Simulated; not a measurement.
# CaO (Fm-3m): Tl_Ca, q = 0

Wanted: the geometry of Tl_Ca at charge 0 in CaO (Fm-3m), and the states that it brings. We take a cell of 54 host atoms with 1 Ca taken out and 1 Tl put in.

Program: an electronic-structure code. Level of theory: plane-wave PAW DFT, r2SCAN; relaxation and single points of a defect supercell. Results are calculated unless marked as measured.

## Step 1: Set-up

The cell holds 54 atoms: 26 Ca, 27 O and 1 Tl. Its edges and angles: a = 10.173 Å, b = 10.173 Å, c = 10.173 Å, α = 60.0°, β = 60.0°, γ = 60.0°. It derives from CaO (space group Fm-3m). Nearest the centre at fractional (0.667, 0.667, 0.333): Tl51 at 0.00 Å, O28 at 2.40 Å, O44 at 2.40 Å, O32 at 2.40 Å, O34 at 2.40 Å, O46 at 2.40 Å, O50 at 2.40 Å, Ca21 at 3.39 Å.

Coordinates:

```xyz
54
Lattice="0.0000 7.1931 7.1931 7.1931 0.0000 7.1931 7.1931 7.1931 0.0000" Properties=species:S:1:pos:R:3 pbc="T T T"
Ca    0.0000    0.0000    0.0000
O     2.3977    2.3977    2.3977
Ca    2.3977    2.3977    0.0000
O     4.7954    4.7954    2.3977
Ca    4.7954    4.7954    0.0000
O     7.1931    7.1931    2.3977
Ca    2.3977    0.0000    2.3977
O     4.7954    2.3977    4.7954
Ca    4.7954    2.3977    2.3977
O     7.1931    4.7954    4.7954
Ca    7.1931    4.7954    2.3977
O     9.5908    7.1931    4.7954
Ca    4.7954    0.0000    4.7954
O     7.1931    2.3977    7.1931
Ca    7.1931    2.3977    4.7954
O     9.5908    4.7954    7.1931
Ca    9.5908    4.7954    4.7954
O    11.9885    7.1931    7.1931
Ca    0.0000    2.3977    2.3977
O     2.3977    4.7954    4.7954
Ca    2.3977    4.7954    2.3977
O     4.7954    7.1931    4.7954
Ca    4.7954    7.1931    2.3977
O     7.1931    9.5908    4.7954
Ca    2.3977    2.3977    4.7954
O     4.7954    4.7954    7.1931
Ca    4.7954    4.7954    4.7954
O     7.1931    7.1931    7.1931
Ca    7.1931    7.1931    4.7954
O     9.5908    9.5908    7.1931
Ca    4.7954    2.3977    7.1931
O     7.1931    4.7954    9.5908
Ca    7.1931    4.7954    7.1931
O     9.5908    7.1931    9.5908
Ca    9.5908    7.1931    7.1931
O    11.9885    9.5908    9.5908
Ca    0.0000    4.7954    4.7954
O     2.3977    7.1931    7.1931
Ca    2.3977    7.1931    4.7954
O     4.7954    9.5908    7.1931
Ca    4.7954    9.5908    4.7954
O     7.1931   11.9885    7.1931
Ca    2.3977    4.7954    7.1931
O     4.7954    7.1931    9.5908
Ca    4.7954    7.1931    7.1931
O     7.1931    9.5908    9.5908
Ca    7.1931    9.5908    7.1931
O     9.5908   11.9885    9.5908
Ca    4.7954    4.7954    9.5908
O     7.1931    7.1931   11.9885
Tl    7.1931    7.1931    9.5908
O     9.5908    9.5908   11.9885
Ca    9.5908    9.5908    9.5908
O    11.9885   11.9885   11.9885
```

The host's dielectric constants go in as inputs: 3.85 for the electrons alone, 16.67 with the ions, computed on the host (DFPT, PBEsol, on the r2SCAN cell), and a cell off the functional's own equilibrium shifts the ionic part.

The cell's shortest repeat is 10.2 Å.

Spin is on, and the cell's moment is fixed at 1 μB.

## Step 2: Relaxing the atoms, r2SCAN

Random displacements of about 0.05 Å break the site symmetry at the start, so that the relaxation can reach a distorted minimum if there is one. Forces are taken at one point at (¼, ¼, ¼). The electron count is odd, so at least one spin is unpaired; this run locks the moment at 1 μB.

q0_M1.relax/input.yaml reads:

```yaml
crystal:
  lattice:
    - [0.0, 2.39769239, 2.39769239]
    - [2.39769239, 0.0, 2.39769239]
    - [2.39769239, 2.39769239, 0.0]
  atoms:
    - { symbol: Ca, position: [0.0, 0.0, 0.0] }
    - { symbol: O, position: [0.5, 0.5, 0.5] }
  supercell: [3, 3, 3]
  defects: [{ substitution: { at: 50, symbol: Tl } }]
basis:
  ecutwfc: 500
  xc_grid: 2
hamiltonian:
  xc: r2scan
  pseudopotentials: { kind: paw, paw: { folder: soft_1 } }
kpoints:
  mp_grid: { grid: [1, 1, 1], shift: [0.25, 0.25, 0.25] }
magnetization:
  spin_polarized: true
  initial_magnetization: 1
  spin_locking: { lock_magnetization: hard }
scf:
  occupations: { method: fixed }
  max_iter: 100
output:
  forces: true
  charged_corrections: { epsilon: 3.85, static_epsilon: 16.67 }
relax:
  f_tol: 0.02
  max_steps: 80
  random_displacement: { amplitude: 0.05, seed: 5001 }
checkpoint:
  write: "../q0_M1.relax.run"
  compress: false
  write_wavefunctions: true
  write_every: 100000
```

Launch:

```sh
dft run input.yaml --threads 4 --pin off --max-ram 15073MiB --backend cpu --events-out ev --progress --plain --runs-dir out
```

Numbers of over 12 decimals in the logs are rounded to 6 here.

Log:

```text
[... repeated set-up lines and file paths are left out, and long positions are rounded to six places ...]
Warning: This run holds its total moment fixed (magnetization.spin_locking.lock_magnetization: hard) and mixes its density by anderson or broyden (scf.mixing.algorithm, typed or taken by auto). [...]
Engine: dft, aarch64-unknown-linux-gnu
Pseudopotentials: kind: paw
Pseudopotential: Ca, paw, valence charge 10, recommended cutoff 500 eV (meta_gga), soft_1/Ca.paw
Pseudopotential: O, paw, valence charge 6, recommended cutoff 500 eV (meta_gga), soft_1/O.paw
Pseudopotential: Tl, paw, valence charge 13, recommended cutoff 500 eV (meta_gga), soft_1/Tl.paw
Functional definition: r2SCAN
  parameter k0 = 0.174
  parameter k1 = 0.065
  parameter a1 = 4.9479
  exchange = r2scan_x(k0 = k0, k1 = k1, a1 = a1)
  correlation = r2scan_c
Crystal: 54 atoms, lattice volume = 744.345 Å³
Basis set: ecut = 500 eV, 18883 PW (Γ), exchange–correlation on 150×150×150 points (8 copies of the dense FFT grid, shifted against one another)
Bands: 272, of which v1, the nominal top of the filled ones, is band 218 counted from 1 (217 counted from 0)
Symmetry: 1 space group operations
k-points: 1
Non-local potential: Ca, projectors of the file, l = 0: 3, l = 1: 2, l = 2: 2
Non-local potential: O, projectors of the file, l = 0: 2, l = 1: 2, l = 2: 1
Non-local potential: Tl, projectors of the file, l = 0: 2, l = 1: 2, l = 2: 2, l = 3: 1
PAW form: soft (Blöchl's): semilocal exchange-correlation on the pseudo side does not see the compensation charge
PAW frozen core: Ca, regenerated for the run's functional (the file was generated under x = pbe(κ = 0.804, μ = 0.219515), c = pbe(β = 0.066725))
PAW frozen core: O, regenerated for the run's functional (the file was generated under x = pbe(κ = 0.804, μ = 0.219515), c = pbe(β = 0.066725))
PAW frozen core: Tl, regenerated for the run's functional (the file was generated under x = pbe(κ = 0.804, μ = 0.219515), c = pbe(β = 0.066725))
PAW one-centre angular grid: Ca, 302 points (default); XC on 160 Gauss nodes
PAW one-centre angular grid: O, 302 points (default); XC on 160 Gauss nodes
PAW one-centre angular grid: Tl, 590 points (default); XC on 160 Gauss nodes
Initial density: superposition of atomic densities (chi_scale 0.1, normalization cell, long waves kept (reshape's long-wave potential 0.05 eV rms))
Starting moments: Σ|m| = 1 μB on 54 of 54 sites
Initial wavefunctions: pseudopotential atomic-orbital guess
Functional: x = r2scan, c = r2scan; τ floored in thin density (d = 2e-4 eV/Å³)
SCF iter   1: F=—  HF=-74276.773571 eV  |F-HF|=—  |Δ(HF+E_count)|=         —  Δρ=4.45e-2 (↑4.45e-2 ↓4.38e-2)  dr2=5.57e1  dr2_τ=3.09e-1  dr2_m=9.94e-3  M=1.000 μB ∫|m|=1.016 μB  β_m=1.20  ethr=3.10e-3  ⟨swp⟩=8.0  Hψ=2288  notcnv=0  defer=106
preconditioner: auto → Resta (q_TF=auto, 2.495 Å⁻¹)  ε∞=3.2  [insulator: Δε(μ)=0.042 eV  Ē_g=18.023 eV  n_scr=180 (ndim 8)  ℏωp=26.6 eV  f_vac=0.000  ε∞_Penn≈3.2]
spin=Collinear: Resta preconditioning applied to the charge; magnetization (m = ρ↑ − ρ↓) channel mixes plain (no charge-response kernel on spin).
SCF iter   2: F=—  HF=-74271.080051 eV  |F-HF|=—  |Δ(HF+E_count)|=    5.69e0  Δρ=1.96e-2 (↑1.87e-2 ↓1.96e-2)  dr2=1.09e1  dr2_τ=2.22e-1  dr2_m=9.21e-2  M=1.000 μB ∫|m|=1.117 μB  β_m=1.20  ethr=3.10e-3  ⟨swp⟩=5.0  Hψ=1115  notcnv=0  defer=105  κ⁻¹=1.0e0(r=1)
SCF iter   3: F=—  HF=-74270.917034 eV  |F-HF|=—  |Δ(HF+E_count)|=   1.63e-1  Δρ=1.22e-2 (↑1.22e-2 ↓1.20e-2)  dr2=4.84e0  dr2_τ=5.01e-2  dr2_m=7.58e-3  M=1.000 μB ∫|m|=1.201 μB  β_m=1.20  ethr=2.51e-3  ⟨swp⟩=2.5  Hψ=862  notcnv=0  defer=101  κ⁻¹=4.0e-2(r=2)
SCF iter   4: F=—  HF=-74271.970921 eV  |F-HF|=—  |Δ(HF+E_count)|=    1.05e0  Δρ=5.59e-3 (↑5.39e-3 ↓5.59e-3)  dr2=7.87e-1  dr2_τ=1.09e-2  dr2_m=1.79e-2  M=1.000 μB ∫|m|=1.170 μB  β_m=1.20  ethr=1.11e-3  ⟨swp⟩=2.5  Hψ=866  notcnv=0  defer=101  κ⁻¹=1.3e-2(r=3)
SCF iter   5: F=—  HF=-74272.229477 eV  |F-HF|=—  |Δ(HF+E_count)|=   2.59e-1  Δρ=2.95e-3 (↑2.95e-3 ↓2.94e-3)  dr2=1.51e-1  dr2_τ=3.91e-3  dr2_m=1.37e-3  M=1.000 μB ∫|m|=1.167 μB  β_m=1.20  ethr=1.81e-4  ⟨swp⟩=3.0  Hψ=958  notcnv=0  defer=102  κ⁻¹=2.9e-3(r=4)
SCF iter   6: F=—  HF=-74272.264860 eV  |F-HF|=—  |Δ(HF+E_count)|=   3.54e-2  Δρ=1.71e-3 (↑1.70e-3 ↓1.71e-3)  dr2=4.86e-2  dr2_τ=1.19e-3  dr2_m=3.64e-4  M=1.000 μB ∫|m|=1.169 μB  β_m=1.20  ethr=3.46e-5  ⟨swp⟩=2.0  Hψ=517  notcnv=0  defer=104  κ⁻¹=7.2e-4(r=5)
SCF iter   7: F=—  HF=-74272.280991 eV  |F-HF|=—  |Δ(HF+E_count)|=   1.61e-2  Δρ=3.41e-4 (↑3.41e-4 ↓3.28e-4)  dr2=2.10e-3  dr2_τ=7.08e-5  dr2_m=1.84e-5  M=1.000 μB ∫|m|=1.173 μB  β_m=1.20  ethr=1.12e-5  ⟨swp⟩=2.0  Hψ=615  notcnv=0  defer=104  κ⁻¹=1.1e-4(r=6)
SCF iter   8: F=—  HF=-74272.284126 eV  |F-HF|=—  |Δ(HF+E_count)|=   3.14e-3  Δρ=2.07e-4 (↑2.06e-4 ↓2.07e-4)  dr2=4.61e-4  dr2_τ=2.98e-5  dr2_m=1.06e-6  M=1.000 μB ∫|m|=1.172 μB  β_m=1.20  ethr=4.82e-7  ⟨swp⟩=3.5  Hψ=1093  notcnv=0  defer=104  κ⁻¹=4.8e-6(r=7)
SCF iter   9: F=—  HF=-74272.284711 eV  |F-HF|=—  |Δ(HF+E_count)|=   5.85e-4  Δρ=1.03e-4 (↑1.03e-4 ↓9.84e-5)  dr2=1.06e-4  dr2_τ=7.49e-6  dr2_m=8.13e-7  M=1.000 μB ∫|m|=1.171 μB  β_m=1.20  ethr=1.06e-7  ⟨swp⟩=2.0  Hψ=928  notcnv=0  defer=104  κ⁻¹=1.8e-6(r=8)
SCF iter  10: F=—  HF=-74272.284874 eV  |F-HF|=—  |Δ(HF+E_count)|=   1.64e-4  Δρ=1.66e-5 (↑1.60e-5 ↓1.66e-5)  dr2=3.15e-6  dr2_τ=1.07e-7  dr2_m=1.56e-7  M=1.000 μB ∫|m|=1.171 μB  β_m=1.20  ethr=2.45e-8  ⟨swp⟩=2.0  Hψ=882  notcnv=0  defer=105  κ⁻¹=1.6e-6(r=8)
SCF iter  11: F=-74272.284877 eV  HF=-74272.284876 eV  |F-HF|=7.50e-7  |Δ(HF+E_count)|=   1.68e-6  Δρ=8.94e-6 (↑8.90e-6 ↓8.94e-6)  dr2=1.11e-6  dr2_τ=3.28e-8  dr2_m=5.28e-9  M=1.000 μB ∫|m|=1.171 μB  ethr=7.25e-10  ⟨swp⟩=3.0  Hψ=1071  notcnv=0
SCF 1 converged in 11 iterations: F = -74272.284877 eV  dr2 = 1.11e-6
  greatest PAW one-centre occupation: 0.995 electrons in one spin orbital (limit 2), on the Ca atom at site 22 (counted from 0), in its partial waves of l = 0
relax step   1: F+E_penalty+E_count = -74272.28487686 eV  Δ(F+E_penalty+E_count) = +0.000e0 eV  max|allowed force component| = 1.599e0 eV/Å  Δτ_max = 0.0000 Å  (11 SCF iters, dr2 threshold 1.00e-5 eV, accepted)
[... the SCF cycles and remarks between the steps are left out from here to the last step ...]
relax step   2: F+E_penalty+E_count = -74272.76394914 eV  Δ(F+E_penalty+E_count) = -4.791e-1 eV  max|allowed force component| = 1.259e0 eV/Å  Δτ_max = 0.1956 Å  (8 SCF iters, dr2 threshold 1.00e-4 eV, accepted)
relax step   3: F+E_penalty+E_count = -74273.25689962 eV  Δ(F+E_penalty+E_count) = -4.930e-1 eV  max|allowed force component| = 3.841e-2 eV/Å  Δτ_max = 0.0939 Å  (7 SCF iters, dr2 threshold 9.91e-5 eV, accepted)
relax step   4: F+E_penalty+E_count = -74273.25690475 eV  Δ(F+E_penalty+E_count) = -5.129e-6 eV  max|allowed force component| = 3.937e-2 eV/Å  Δτ_max = 0.0000 Å  (5 SCF iters, accepted)
SCF iter   1: F=—  HF=-74273.255370 eV  |F-HF|=—  |Δ(HF+E_count)|=         —  Δρ=1.59e-4 (↑1.14e-4 ↓1.59e-4)  dr2=4.00e-4  dr2_τ=1.08e-3  dr2_m=1.34e-5  M=1.000 μB ∫|m|=1.211 μB  β_m=1.20  ethr=1.20e-6  ⟨swp⟩=5.0  Hψ=1026  notcnv=0  defer=104
SCF iter   2: F=—  HF=-74273.256058 eV  |F-HF|=—  |Δ(HF+E_count)|=   6.88e-4  Δρ=7.48e-5 (↑7.48e-5 ↓7.25e-5)  dr2=1.11e-4  dr2_τ=3.18e-6  dr2_m=1.21e-7  M=1.000 μB ∫|m|=1.211 μB  β_m=1.20  ethr=9.20e-8  ⟨swp⟩=2.0  Hψ=978  notcnv=0  defer=104  κ⁻¹=1.0e0(r=1)
SCF iter   3: F=—  HF=-74273.256053 eV  |F-HF|=—  |Δ(HF+E_count)|=   4.67e-6  Δρ=4.48e-5 (↑4.35e-5 ↓4.48e-5)  dr2=3.32e-5  dr2_τ=9.12e-7  dr2_m=2.07e-8  M=1.000 μB ∫|m|=1.211 μB  β_m=1.20  ethr=2.54e-8  ⟨swp⟩=2.0  Hψ=718  notcnv=0  defer=99  κ⁻¹=2.2e-2(r=2)
SCF iter   4: F=—  HF=-74273.257496 eV  |F-HF|=—  |Δ(HF+E_count)|=   1.44e-3  Δρ=1.80e-5 (↑1.80e-5 ↓1.75e-5)  dr2=4.40e-6  dr2_τ=1.67e-7  dr2_m=7.57e-9  M=1.000 μB ∫|m|=1.210 μB  β_m=1.20  ethr=7.62e-9  ⟨swp⟩=2.0  Hψ=825  notcnv=0  defer=99  κ⁻¹=1.8e-3(r=3)
SCF iter   5: F=—  HF=-74273.257497 eV  |F-HF|=—  |Δ(HF+E_count)|=   1.49e-6  Δρ=6.73e-6 (↑6.59e-6 ↓6.73e-6)  dr2=7.33e-7  dr2_τ=2.39e-8  dr2_m=2.96e-9  M=1.000 μB ∫|m|=1.210 μB  β_m=1.20  ethr=1.01e-9  ⟨swp⟩=2.0  Hψ=782  notcnv=0  defer=99  κ⁻¹=1.9e-4(r=4)
SCF iter   6: F=—  HF=-74273.257497 eV  |F-HF|=—  |Δ(HF+E_count)|=   1.30e-7  Δρ=2.58e-6 (↑2.51e-6 ↓2.58e-6)  dr2=1.44e-7  dr2_τ=4.21e-9  dr2_m=2.62e-9  M=1.000 μB ∫|m|=1.210 μB  β_m=1.20  ethr=1.69e-10  ⟨swp⟩=2.0  Hψ=824  notcnv=0  defer=99  κ⁻¹=8.9e-5(r=5)
SCF iter   7: F=-74273.257497 eV  HF=-74273.257497 eV  |F-HF|=6.55e-9  |Δ(HF+E_count)|=   4.82e-8  Δρ=1.22e-6 (↑1.22e-6 ↓1.18e-6)  dr2=1.83e-8  dr2_τ=7.84e-10  dr2_m=4.43e-11  M=1.000 μB ∫|m|=1.210 μB  ethr=2.30e-11  ⟨swp⟩=3.0  Hψ=1390  notcnv=0
SCF 5 converged in 7 iterations: F = -74273.257497 eV  dr2 = 1.83e-8
relax step   5: F+E_penalty+E_count = -74273.25749740 eV  Δ(F+E_penalty+E_count) = -5.926e-4 eV  max|allowed force component| = 8.727e-3 eV/Å  Δτ_max = 0.0047 Å  (7 SCF iters, accepted)
NSCF: frozen V_eff on 1 k-points
the band table was solved once a step of the walk had ended and its energy, with any forces and stress, was formed, with the checks that follow a solve (2449 applications of the Hamiltonian). They found nothing against the state; [...]
iter 1 solved again at ethr=4.19e-12 eV; its pass at ethr=3.10e-3 eV (dr2=1.82e-8 eV) is discarded
SCF iter   1: F=—  HF=-74273.257497 eV  |F-HF|=—  |Δ(HF+E_count)|=         —  Δρ=1.22e-6 (↑1.22e-6 ↓1.18e-6)  dr2=1.83e-8  dr2_τ=7.85e-10  dr2_m=4.43e-11  M=1.000 μB ∫|m|=1.210 μB  β_m=1.20  ethr=4.19e-12  ⟨swp⟩=1.0  Hψ=1510  notcnv=0
SCF iter   2: F=-74273.257497 eV  HF=-74273.257497 eV  |F-HF|=4.86e-9  |Δ(HF+E_count)|=   4.05e-9  Δρ=8.80e-7 (↑8.70e-7 ↓8.80e-7)  dr2=1.02e-8  dr2_τ=3.87e-10  dr2_m=1.77e-12  M=1.000 μB ∫|m|=1.210 μB  ethr=4.19e-12  ⟨swp⟩=2.0  Hψ=947  notcnv=0
SCF 6 converged in 2 iterations: F = -74273.257497 eV  dr2 = 1.02e-8
NSCF: frozen V_eff on 1 k-points
the band table was solved once a step of the walk had ended and its energy, with any forces and stress, was formed, with the checks that follow a solve (1747 applications of the Hamiltonian). They found nothing against the state; [...]
SCF converged after 2 iterations
Stability not checked: this state was not tested for a lower state beside it, because the mixer in use, unlike msr1, does not test its closes by its own steps (another_mixer; see scf.mixing.algorithm and scf.lower_state_search)
Magnetization: 1.0000 μB (218.0000 up, 217.0000 down)
Absolute magnetization: 1.1874 μB (∫|ρ↑−ρ↓|, with the PAW one-centre terms)
Spin contamination: 0.0035 ħ² per cell (⟨S²⟩ above its minimum at these occupations)
Per-site moments (μB) at R_I (Å): [(0.00349757, 0.949705), (-0.00013292, 0.986277), (-1.4500342614972454e-5, 0.988305), [... 51 left out ...]
Free energy (F): -74273.257497 eV
Harris-Foulkes:  -74273.257497 eV  (|F-HF|=4.86e-9)
Internal energy: -74273.257497 eV  (E = F + TS)
E sigma→0 (E₀):  -74273.257497 eV
Fermi energy:    9.311303 (↑ 9.311303, ↓ 7.508983) eV
--- Per-component energies (eV) ---
  E_band       = -2872.626555
  E_kinetic    = 11536.819474
  E_local      = -23997.150058  (includes V_loc(G=0)·N_el)
  E_nonlocal   = 4044.614084
  E_hartree    = 7997.197994
  E_xc         = -5449.684992
  E_vxc        = -7647.768655  (∫ρ·V_xc dr)
  E_paw        = -37311.302563  (= ΣΔE_a)
  E_vpaw       = -3274.485021  (= ΣTr[D̂ρ^β])
  E_aug_tail   = 0.007244  (compensation charges beyond the density's cutoff)
  E_vtau       = 470.940713  (kinetic-family band-sum trace: ∫τ·v_τ [+ j·A + Jᵃ·Aᵃ] dr)
  E_ewald      = -31088.198521
  E_core_change = -5.560161  (= ΣΔE_core)
  E_smearing   = -0.000000  (= −TS)
  E_closure    = -0.000000  (closes the sum)
  Σ components = -74273.257497   (vs F -74273.257497, Δ=0.00e0)
--- Forces (eV/Å), atoms counted from 1 ---
  atom   1  Ca     0.00042765    -0.00161768     0.00117247
  atom   2  O     -0.00014765    -0.00200599    -0.00086902
  [... 25 atoms left out ...]
  atom  28  O      0.00065990    -0.00524716     0.00245103
  [... 3 atoms left out ...]
  atom  32  O      0.00139463     0.00675859    -0.00253076
  atom  33  Ca    -0.00052923    -0.00149170    -0.00170108
  atom  34  O     -0.00191656    -0.00191642     0.00104991
  atom  35  Ca     0.00186185    -0.00155557    -0.00258659
  [... 8 atoms left out ...]
  atom  44  O      0.00336199    -0.00467659    -0.00094511
  atom  45  Ca     0.00017365    -0.00110281    -0.00495861
  atom  46  O      0.00227879     0.00261881    -0.00009440
  [... 3 atoms left out ...]
  atom  50  O     -0.00039222    -0.00206168    -0.00383910
  atom  51  Tl     0.00141685    -0.00842966    -0.00218161
  [... 3 atoms left out ...]
  max |Σ_I F_I| component: 1.08e-1 eV/Å
--- Band table (eV) ---
  k-point 0 ↑: bands = ["-31.4517", "-31.4148", "-31.4006", "-31.4005", [... 264 left out ...] "16.0295", "16.0461", "16.0580", "16.0581"]
  k-point 0 ↓: bands = ["-31.4525", "-31.4158", "-31.4019", "-31.4018", [... 264 left out ...] "16.0321", "16.0545", "16.0652", "16.0653"]
--- Relaxed structure (5 steps of the walk, 5 accepted, 0 SCFs on fresh bases) ---
  F+E_penalty+E_count = -74273.25749740 eV   max|allowed force component| = 8.727e-3 eV/Å
  atoms:
    - { symbol: Ca, position: [-0.000145, 0.001633, -0.001537] }
    - { symbol: O, position: [0.165351, 0.167085, 0.166883] }
    [... 25 atoms left out ...]
    - { symbol: O, position: [0.490921, 0.492501, 0.507469] }
    [... 3 atoms left out ...]
    - { symbol: O, position: [0.490826, 0.841408, 0.158534] }
    - { symbol: Ca, position: [0.331566, 0.667015, 0.333084] }
    - { symbol: O, position: [0.490995, 0.841500, 0.507657] }
    - { symbol: Ca, position: [0.331536, 0.667055, 0.666893] }
    [... 8 atoms left out ...]
    - { symbol: O, position: [0.839716, 0.492500, 0.158651] }
    - { symbol: Ca, position: [0.665337, 0.333265, 0.333051] }
    - { symbol: O, position: [0.839790, 0.492764, 0.507552] }
    [... 3 atoms left out ...]
    - { symbol: O, position: [0.839857, 0.841557, 0.158816] }
    - { symbol: Tl, position: [0.665512, 0.666950, 0.333171] }
    [... 3 atoms left out ...]
```

The job ended after 3.1 min (4 threads of Arm Neoverse V1, shared host; peak memory 3.2 GiB).

Relaxation path:

| step | energy less that of the first step (eV) | largest force component (eV/Å) |
| --- | --- | --- |
| 1 | 0.0000 | 1.5987 |
| 2 | -0.4791 | 1.2595 |
| 3 | -0.9720 | 0.0384 |
| 4 | -0.9720 | 0.0394 |
| 5 | -0.9726 | 0.0087 |

The atoms that moved most (Å, from the sites as typed, ahead of the random displacement, the mean shift of all atoms taken out):

| atom | dx | dy | dz | length |
| --- | --- | --- | --- | --- |
| O32 | -0.002 | -0.113 | -0.001 | 0.113 |
| O50 | 0.001 | 0.002 | 0.113 | 0.113 |
| O44 | -0.113 | -0.001 | -0.001 | 0.113 |
| O34 | 0.113 | 0.001 | 0.001 | 0.113 |
| O28 | -0.001 | -0.001 | -0.112 | 0.112 |
| O46 | 0.001 | 0.112 | 0.001 | 0.112 |
| Ca11 | 0.000 | 0.018 | 0.000 | 0.018 |
| Ca23 | 0.018 | -0.001 | -0.001 | 0.018 |

The largest force component ends at 0.0087 eV/Å, within the tolerance of 0.02 eV/Å. The energy fell by 0.97 eV, counted from the randomly displaced start.

Neighbours of Tl51 at the end:

| atom | distance (Å) |
| --- | --- |
| O46 | 2.508 |
| O50 | 2.510 |
| O44 | 2.510 |
| O34 | 2.511 |
| O28 | 2.511 |
| O32 | 2.513 |
| Ca9 | 3.394 |
| Ca15 | 3.394 |
| Ca47 | 3.395 |
| Ca53 | 3.395 |
| Ca13 | 3.395 |
| Ca39 | 3.396 |
| Ca45 | 3.396 |
| Ca35 | 3.396 |
| Ca21 | 3.396 |
| Ca37 | 3.396 |

[end of part 1 of 2]

[Logs are printed without paths, hosts, clocks, repeated set-up lines and the standing remarks that a program may print on its own settings, such as how far it seeks lower states.]

[Hosts, paths, dates, database ids (printed as entryN), source tags and the programs' standing remarks are cut or masked in the printed files.]

[A defect's name tells the site on which it was built; relaxed atoms can leave that site.]

[For some hosts the program warned that the k-mesh of the response run may be too coarse for force constants and the static dielectric constant; such warnings are not shown here.]
